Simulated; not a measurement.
## TlNiF3: exchange against the Hubbard U, a fit and a prediction

How does one exchange coupling of TlNiF3 follow the Hubbard U? One row of the series is withheld as a test of the fit.

Main program and level: unnamed code; PBE with U = 6 eV on Ni d; plane-wave spin-polarised DFT, collinear, default PAW files, exchange couplings from one run's states.

**1. Starting point**

The structure is cubic, space group Pm-3m (No. 221). The conventional cell has a = 4.087 Å, b = 4.087 Å, c = 4.087 Å, α = 90.00°, β = 90.00°, γ = 90.00°. Nearest to Tl lie 12 F at 2.89 Å. Nearest to Ni lie 6 F at 2.04 Å. Nearest to F lie 2 Ni at 2.04 Å. Farther neighbours and most contacts between anions are not listed.

**2. The reference run**

input.yaml reads:

```yaml
crystal:
  lattice:
    - [8.1747150466, 0.0, 0.0]
    - [4.0873575233, 4.0873575233, 0.0]
    - [4.0873575233, 0.0, 4.0873575233]
  atoms:
    - { symbol: Tl, position: [0.75, 0.5, 0.5] }
    - { symbol: Tl, position: [0.25, 0.5, 0.5] }
    - { symbol: Ni, position: [0.0, 0.0, 0.0], spin: 1.8 }
    - { symbol: Ni, position: [0.5, 0.0, 0.0], spin: -1.8 }
    - { symbol: F, position: [0.25, 0.0, 0.0] }
    - { symbol: F, position: [0.75, 0.0, 0.0] }
    - { symbol: F, position: [0.75, 0.5, 0.0] }
    - { symbol: F, position: [0.25, 0.5, 0.0] }
    - { symbol: F, position: [0.75, 0.0, 0.5] }
    - { symbol: F, position: [0.25, 0.0, 0.5] }
magnetization:
  spin_polarized: true
kpoints:
  mp_grid: { grid: [4, 8, 8] }
  band_path:
    path:
      - [0.0, 0.0, 0.0]
      - [0.0, 0.5, 0.0]
      - [0.25, 0.625, 0.25]
      - [0.75, 0.75, 0.375]
      - [0.0, 0.0, 0.0]
      - [0.5, 0.5, 0.5]
      - [0.5, 0.75, 0.25]
    npoints: 11
hamiltonian:
  xc: pbe
  hubbard:
    sites: [{ species: Ni, l: d, u_eff: 6.0, starting_ns: occupation_matrices }]
    projectors: ortho-atomic
scf:
  occupations: { method: fermi_dirac, width: 0.1 }
  lower_state_search: "off"
output:
  write_bands: true
  eigenstates:
    nscf_kmesh: { grid: [4, 8, 8] }
    top_band: c104
    exchange_couplings: { magnetic: [{ species: Ni }] }
checkpoint:
  read: ground.run
```

Run with:

```bash
> dft run input.yaml --threads 4 --pin off --max-ram 8192MiB --backend cpu --events-out ev --progress --plain --runs-dir out
```

Numbers of over 12 decimals in the logs are rounded to 6 here.

What it wrote:

```text
[...]
k-point 1 ↑: bands = [... 48 lower, 4.8791, 4.9287, 5.0546, 5.6193, 10.8682, 10.9373, 13.1420, 13.7391, ... 9 higher]
  k-point 2 ↑: bands = [... 48 lower, 4.8757, 4.9428, 5.7686, 6.2384, 10.6830, 10.9378, 12.5590, 13.1557, ... 9 higher]
  k-point 18 ↓: bands = [... 48 lower, 5.0791, 5.0791, 6.5420, 6.5631, 10.7734, 10.7734, 12.4303, 12.4757, ... 9 higher]
Occupation matrices written to <dir>
[key lines of the parts left out:]
SCF converged after 16 iterations
Magnetization: 0.0000 μB (52.0000 up, 52.0000 down)
Free energy (F): -39416.972244 eV
Fermi energy:    8.657742 eV
```

The job ended after 4.1 min (4 threads of Arm Neoverse V1, shared host; peak memory 2.4 GiB).

The state is antiferromagnetic, the couplings are taken by the formula for constrained moments, and E = −Σ J_ij e_i·e_j over ordered pairs of unit vectors. The series follows the Ni–Ni pairs at 4.09 Å that are the strongest in this run. The other runs read the same saved state with another U_eff and converge it again.

**3. The series**

| U (eV) | J (meV) | mean-field temperature (K) | largest moment (μB) | cheapest rotation on the mesh | gap |
| --- | --- | --- | --- | --- | --- |
| 0 | -12.03 | 559 | 1.57 | not negative | open |
| 2.4 | ? | ? | ? | ? | ? |
| 4.2 | -5.801 | 263 | 1.72 | not negative | open |
| 6 | -4.222 | 191 | 1.75 | not negative | open |
| 7.8 | -3.067 | 138 | 1.78 | not negative | open |
| 9.6 | -2.232 | 100 | 1.80 | not negative | open |

The cheapest rotation is the lowest energy of a small turn of the moments; a negative one marks a state that is not the lowest by its couplings. Wanted: J at U = 2.4 eV.

**4. The fit**

As a first guess: antiferromagnetic exchange by virtual hops, direct or through an anion, goes as t²/(U + Δ) in its simplest form, with a hopping t and an offset Δ that U does not change. Then 1/|J| is a straight line in U: 1/|J| = a + b U.

| x = U | y = 1/\|J\| | x − x̄ | y − ȳ | fit |
| --- | --- | --- | --- | --- |
| 0 | 0.08313 | -5.52 | -0.170 | 0.05007 |
| 4.2 | 0.1724 | -1.32 | -0.0809 | 0.2047 |
| 6 | 0.2369 | 0.480 | -0.0164 | 0.2710 |
| 7.8 | 0.3261 | 2.28 | 0.0728 | 0.3372 |
| 9.6 | 0.4480 | 4.08 | 0.195 | 0.4035 |

With x̄ = 5.520 and ȳ = 0.2533, least squares gives b = Σ(x − x̄)(y − ȳ)/Σ(x − x̄)² = 0.03682 and a = ȳ − b x̄ = 0.05007. At x = 2.4 the line gives y = 0.1384, so J = -7.22 meV.

**5. What came out**

```yaml
j_predicted_by_the_fit: -7.22 meV
j_of_the_withheld_run: -7.95 meV
mean_field_temperature_of_the_withheld_run: 363 K
largest_moment_of_the_withheld_run: 1.67 μB
its_cheapest_rotation_and_gap: not negative, open
```

In words: The fit predicts -7.22 meV, and the withheld run gave -7.95 meV: a miss of 9.1 %. The line holds the rows used within 67 % of J, so this law does not describe the series. No offset Δ is read from this fit. A straight line in J itself holds these rows as well or better (within 44 %), so the series does not single out the hopping form.

To bear in mind: Temperatures are mean-field values for classical spins, which lie above the model's own transition. Against total energies, these couplings put the other orders at 16 meV («antiferro q=(0,1/2,1/2) +−», self-consistent 16), 33 meV («antiferro q=(0,0,1/2) +−», self-consistent 33) and 51 meV («ferro +», self-consistent 52) a magnetic atom above «antiferro q=(1/2,1/2,1/2) +−» (free energies at a smearing of 0.1 eV; pairs out to 10.0 Å, the last 1 Å of which moves the sums by up to 0.024 meV; q in fractions of the reciprocal vectors of the smallest cell). The cell is a computed entry of a database, at its computed volume; whether it is the phase that this substance takes at low temperature was not checked, so the results belong to this structure alone. The program's own search for lower states was off in the run that this rests on.

[Logs and program files are shortened in this print: banners, set-up blocks, solver, clock and traceback lines can be left out without a mark of their own.]

[Logs are printed without paths, hosts, clocks, repeated set-up lines and the standing remarks that a program may print on its own settings, such as how far it seeks lower states.]

[Hosts, paths, dates, database ids (printed as entryN), source tags and the programs' standing remarks are cut or masked in the printed files.]

[Where a cell is said to come from a database of computed structures, the database is the Materials Project.]
